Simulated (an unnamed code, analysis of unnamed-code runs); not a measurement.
# Na2WO4 (Fd-3m): O_i (6-fold void), q = −2, part 2 of 2

Wanted: the geometry of O_i (6-fold void) at charge −2 in Na2WO4 (Fd-3m), and the states that it brings. We take a cell of 56 host atoms with 1 O put in.

unnamed code; plane-wave PAW DFT, PBEsol; relaxation and single points of a defect supercell at fixed charge in a uniform background.

So far: Set-up; Relaxation, PBEsol.

## 3. Levels and charges at this geometry

Level of this step: plane-wave PAW DFT, PBEsol; single point of a charged defect supercell on the structure relaxed with PBEsol; PAW set soft_1 (unnamed code).

This run also reports how far each state near the gap is spread.

File qm2.point/input.yaml:

```yaml
crystal:
  checkpoint: "../qm2.relax_smeared.run"
  host: checkpoint
total_charge: -2
basis:
  ecutwfc: 420
  xc_grid: 2
hamiltonian:
  xc: pbesol
  pseudopotentials: { kind: paw, paw: { folder: soft_1 }, xc_functional: pbe }
kpoints:
  mp_grid: { grid: [1, 1, 1] }
scf:
  occupations: { method: fermi_dirac, width: 0.01 }
  max_iter: 80
output:
  forces: true
  eigenvalues: true
  charged_corrections:
    epsilon: 2.86
    static_epsilon: 6.1
    defect_position: [0.625, 0.398085, 0.351915]
  eigenstates: { localisation: true }
  populations: true
  band_densities: [{ bands: [v1, v1] }, { bands: [c1, c1] }]
  write_density: true
  write_potential: true
  volumetric_format: npy
checkpoint:
  read: "../qm2.relax_smeared.run"
  write: "../qm2.point.run"
  compress: false
  write_wavefunctions: false
  write_every: 100000
```

The run is started by

```bash
$ dft run input.yaml --threads 4 --pin off --max-ram 11304MiB --backend cpu --events-out ev --progress --plain --runs-dir out
```

Numbers of over 12 decimals in the logs are rounded to 6 here.

Output:

```text
[...]
crystal.checkpoint: the structure is that of <dir>, a `relax` run, at its step 11: its result, under pbesol at a charge of -2 e; 57 atoms read, 0 with a starting moment; crystal.structure_sha256 for this input is
[...]
Crystal: 57 atoms, lattice volume = 755.765 Å³
Basis set: ecut = 420 eV, 14771 PW (Γ), exchange–correlation on 128×128×128 points (8 copies of the dense FFT grid, shifted against one another)
Bands: 285, of which v1, the nominal top of the filled ones, is band 228 counted from 1 (227 counted from 0)
Symmetry: 1 space group operations
[...]
k-points: 1
[...]
Stability of the state it starts from, as read at its close in the unpolarized treatment: not read negative (Ritz values of 1 − χ₀K, real part plus size of imaginary part, from 0.93 to 1.2, by its mixing steps under no symmetry)
[...]
SCF iter   1: F=—  HF=-124205.075796 eV  |F-HF|=—  |Δ(HF+E_count)|=         —  Δρ=1.76e-6  dr2=2.22e-8  ethr=1.53e-11  ⟨swp⟩=4.0  Hψ=717  notcnv=0
[...]
SCF iter   2: F=-124205.075796 eV  HF=-124205.075796 eV  |F-HF|=3.96e-9  |Δ(HF+E_count)|=   3.10e-9  Δρ=8.12e-7  dr2=5.47e-9  ethr=4.87e-12  ⟨swp⟩=7.0  Hψ=1424  notcnv=0
SCF 1 converged in 2 iterations: F = -124205.075796 eV  dr2 = 5.47e-9
[...]
SCF converged after 2 iterations
Free energy (F): -124205.075796 eV
[...]
Internal energy: -124205.075796 eV  (E = F + TS)
E sigma→0 (E₀):  -124205.075796 eV
Fermi energy:    7.746937 eV
[...]
--- Forces (eV/Å), atoms counted from 1 ---
  atom   1  Na    -0.00016497    -0.00004217     0.00019932
  atom   2  Na    -0.00020246     0.00002559     0.00014593
  [... 13 atoms left out ...]
  atom  16  Na    -0.00033543     0.00019644     0.00006300
  [... 2 atoms left out ...]
  atom  19  W      0.00126140    -0.00075732    -0.00100419
  [... 4 atoms left out ...]
  atom  24  W     -0.00090063     0.00197537     0.00134926
  [... 6 atoms left out ...]
  atom  31  O     -0.00048261     0.00007249     0.00033783
  [... 3 atoms left out ...]
  atom  35  O     -0.00009072    -0.00002609    -0.00002545
  [... 3 atoms left out ...]
  atom  39  O      0.00001843    -0.00072474    -0.00073052
  [... 7 atoms left out ...]
  atom  47  O     -0.00069373    -0.00004382     0.00114681
  [... 4 atoms left out ...]
  atom  52  O     -0.00138595     0.00099183    -0.00016317
  atom  53  O      0.00023810    -0.00034746    -0.00030013
  [... 3 atoms left out ...]
  atom  57  O      0.00234749    -0.00126400    -0.00040850
  max |Σ_I F_I| component: 2.50e-4 eV/Å
--- Charged-cell corrections in eV (Makov–Payne, q = -2.000 e, ε = 2.860 of the electrons, 6.100 with the ions) ---
[...]
E_corr1          = +3.136594  (monopole, q²α_M/2εL)
  F Makov-Payne    = n/a  (the rows are of the electrons' constant alone; dft place-levels tells what screens the charge)
[...]
--- Band table (eV) ---
[...]
--- Löwdin populations: 57 sites ---
  site symbol       q [e]
     0     Na      8.2795
     1     Na      8.2809
  [... 13 atoms left out ...]
    15     Na      8.2797
  [... 2 atoms left out ...]
    18      W     12.2769
  [... 4 atoms left out ...]
    23      W     12.2921
  [... 6 atoms left out ...]
    30      O      6.8055
  [... 3 atoms left out ...]
    34      O      6.7870
  [... 3 atoms left out ...]
    38      O      6.8059
  [... 7 atoms left out ...]
    46      O      6.8247
  [... 4 atoms left out ...]
    51      O      6.7987
    52      O      6.8254
  [... 3 atoms left out ...]
    56      O      6.8263
  spilling = 0.004896 (of n_electrons = 456.000000)
--- Band densities, each state counted as filled ---
  window                                       electrons  max residual (eV)  cut levels
  bands: [v1, v1]                               2.000000            6.8e-10           0
  bands: [c1, c1]                               2.000000             2.2e-5           0
```

Run time: 4.4 s. Hardware: 4 threads of Arm Neoverse V1, shared host; peak memory 0.91 GiB; 15 s of CPU time.

States next to the filling edge at the first k-point, on the run's own zero (eigenstates.tsv). The participation number counts the atoms that a state is spread over, of 57; bands count from 0.

| spin | band | energy (eV) | occupation | participation | largest share on | share |
| --- | --- | --- | --- | --- | --- | --- |
| both | 222 | 4.951 | 2.00 | 7.6 | O42 | 0.22 |
| both | 223 | 4.980 | 2.00 | 7.1 | O52 | 0.27 |
| both | 224 | 5.106 | 2.00 | 4.6 | O42 | 0.37 |
| both | 225 | 5.473 | 2.00 | 6.1 | O57 | 0.26 |
| both | 226 | 5.966 | 2.00 | 3.6 | O52 | 0.45 |
| both | 227 | 6.102 | 2.00 | 4.2 | O57 | 0.43 |
| both | 228 | 9.392 | 0.00 | 44.5 | W18 | 0.05 |
| both | 229 | 9.467 | 0.00 | 16.2 | W20 | 0.13 |
| both | 230 | 9.473 | 0.00 | 9.9 | W22 | 0.28 |
| both | 231 | 9.484 | 0.00 | 15.0 | W23 | 0.15 |
| both | 232 | 9.520 | 0.00 | 20.2 | W22 | 0.11 |

Under PBEsol at the zone centre alone, the highest filled state is spread over 4 of 57 atoms, and the lowest empty one, 3.29 eV above it, is spread over 45 of 57 atoms.

Valence electrons by atom (Löwdin), nearest atoms first, with the excess over far atoms of the same element, which can also hold differences between inequivalent host sites (the log counts sites from 0):

| atom | distance from the centre (Å) | electrons | excess |
| --- | --- | --- | --- |
| O57 | 0.55 | 6.826 | 0.094 |
| W19 | 1.85 | 12.277 | -0.014 |
| W24 | 1.88 | 12.292 | 0.001 |
| O53 | 2.29 | 6.825 | 0.093 |
| O35 | 2.34 | 6.787 | 0.054 |
| O31 | 2.37 | 6.806 | 0.073 |
| O47 | 2.47 | 6.825 | 0.092 |
| O39 | 2.56 | 6.806 | 0.073 |

Smooth density of the highest filled band in the bc plane at fractional x = 0.625, through the centre, with atoms of Na and O within 0.45 Å of it.

Ten steps, logarithmic in the rise over the least value, from '0' (0.00 × 1e-1 Å⁻³) to '9' (9.14 × 1e-1 Å⁻³), each cell a mean:
```
00000001100000000000000000
00000000000000000000000000
00000000000000000000000000
00000000000000000000000000
00000000000000000000000000
00000000000000000000000000
00000000012100000000000000
00000000134200000000000000
00000000035200000000000000
00000000156410000000000000
00000000134200000000000000
00000000000001001221000000
00000000001232102431000000
00000000002443101331000000
00000000001341000000000000
00000000016994100000000000
00000000037996300000000000
00000000014664200000000000
00000000111232100000000000
00000000353100000000000000
00000011586300000000000000
00000125676310000000000000
00000135631100000000000000
00000013320000000000000000
```
Columns run along b (9.1 Å), rows up along c (9.1 Å). Atoms in or near the plane, at fractional coordinates: Na at (0.38, 0.86), Na at (0.90, 0.37), Na at (0.13, 0.62), Na at (0.61, 0.14), O at (0.34, 0.10), O at (0.88, 0.65), O at (0.14, 0.37), O at (0.64, 0.87), O at (0.39, 0.62), O at (0.88, 0.11), O at (0.11, 0.88), O at (0.45, 0.34).

Smooth density of the lowest empty band in the bc plane at fractional x = 0.625, through the centre, with atoms of Na and O within 0.45 Å of it.

Ten steps, logarithmic in the rise over the least value, from '_' (0.000 Å⁻³) to '@' (0.053 Å⁻³), each cell a mean:
```
==::..::______________::------::__..__..::--==++++++
::::**##++..__________..------..==**==..--==++**++++
..--**%%**::__..__--==::------..**@@##::==++++++++==
::__::==--__..::..--==::::----..++@@**--++**++++++==
--::......::::--::......::----....==--**##**++======
----------------::..__..::----::::--**####**--::----
==----::--------..______..------==++**##**--==::..--
==--::--::::--::__--++==__::====++++****==++%%**__--
==::==**==..::....++##**..--==++++++++==::##@@##__--
==----++--..::....++##++..--++++++++==--..++##++..--
====::....::::::__::--::..==++++==----::____..__::--
====--::::::::::::..__..::--==----..__________::--==
==--::..__..::::::::............__..::______..::--==
--::..--==::..::::::..__________..::--..______..::::
::..--**##++..::::..__..::::______....______..++==..
::__--####==..::::..__::==::______......::..::++==..
--....====::::--::____::--..__..::::--------::::::::
----::....--==--::__________..::::------------------
==--------==----..______..........::----------------
--==========--..________......--==..::::......__::--
--========--::__::--::__..::..==++......__==**==__..
--========--..::++**==__::::::::::__..__..**@@%%==__
--======--::__::++**--__::----::......____--****--..
++====--::..____....__..------::..............::--==
```
Columns run along b (9.1 Å), rows up along c (9.1 Å). Atoms in or near the plane, at fractional coordinates: Na at (0.38, 0.86), Na at (0.90, 0.37), Na at (0.13, 0.62), Na at (0.61, 0.14), O at (0.34, 0.10), O at (0.88, 0.65), O at (0.14, 0.37), O at (0.64, 0.87), O at (0.39, 0.62), O at (0.88, 0.11), O at (0.11, 0.88), O at (0.45, 0.34).

Electrostatic potential energy in the bc plane at fractional x = 0.625, through the centre, with atoms of Na and O within 0.45 Å of it. With pseudopotentials it is smooth inside the atoms' cores, unlike the true potential.

Ten even steps from '0' (-49 eV) to '9' (11 eV), each cell a mean:
```
88889999999999999999999988
86447999743799985589999998
95224998400289952259999999
96336998400289952258999999
99879999744799986678889999
99999999988999999988889999
99888999999999999988886789
98523799954699999998863359
97100599732389999999952259
97200699732489999999985579
98756899976788899999999999
99999999999877899999999999
99999999999877898679999889
99855899999888898558985348
99522599997447999889971006
99522589995336999999971006
99865788897448999999986468
99999877899889999999999899
99999888899999866899999999
99999988779999510389997689
99999996336998300289973248
99999995225999621589962248
88999997447999888899995468
88999999999999999999999988
```
Columns run along b (9.1 Å; values clipped at the 3rd and 97th percentile), rows up along c (9.1 Å). Atoms in or near the plane, at fractional coordinates: Na at (0.38, 0.86), Na at (0.90, 0.37), Na at (0.13, 0.62), Na at (0.61, 0.14), O at (0.34, 0.10), O at (0.88, 0.65), O at (0.14, 0.37), O at (0.64, 0.87), O at (0.39, 0.62), O at (0.88, 0.11), O at (0.11, 0.88), O at (0.45, 0.34).

## 4. Outcome

```
charge                                                                 : −2
total moment                                                           : none, the run has no spin polarisation
energy gained in the first finished relaxation of this state as set up : 6.27 eV, from the start as set up
largest displacement from the places given at the start                : 0.85 Å
neighbours of O57                                                      : W 1.97, W 2.02, Na 2.35, Na 2.35, O 2.40, O 2.43, O 2.44 Å
highest filled state at the first k-point                              : spread over 4 of 57 atoms
lowest empty state at the first k-point                                : 3.29 eV above it, spread over 45 of 57 atoms
```

What this shows: At charge −2 the cell relaxes by 6.27 eV from its start (a figure that depends in part on that start) in its first finished relaxation; after the last one (PBEsol) atoms stand up to 0.85 Å from the places given at the start; at the first k-point the highest filled state is spread over 4 of 57 atoms and the lowest empty one lies 3.29 eV above it. The energy fell by 6.274 eV from the randomly displaced start; against the sites as typed, O52 ends farthest off, by 0.85 Å, once the mean shift is taken out. Limits: sampling at the zone centre alone can move energies of charged and open-shell states by tenths of an eV or more in cells of this size; PBEsol makes the gap too small and tends to spread out bound carriers; spin–orbit coupling, which can matter with heavy atoms, is left out.

[Logs are printed without paths, hosts, clocks, repeated set-up lines and the standing remarks that a program may print on its own settings, such as how far it seeks lower states.]

[Hosts, paths, dates, database ids (printed as entryN), source tags and the programs' standing remarks are cut or masked in the printed files.]

[A defect's name tells the site on which it was built; relaxed atoms can leave that site.]

[For some hosts the program warned that the k-mesh of the response run may be too coarse for force constants and the static dielectric constant; such warnings are not shown here.]
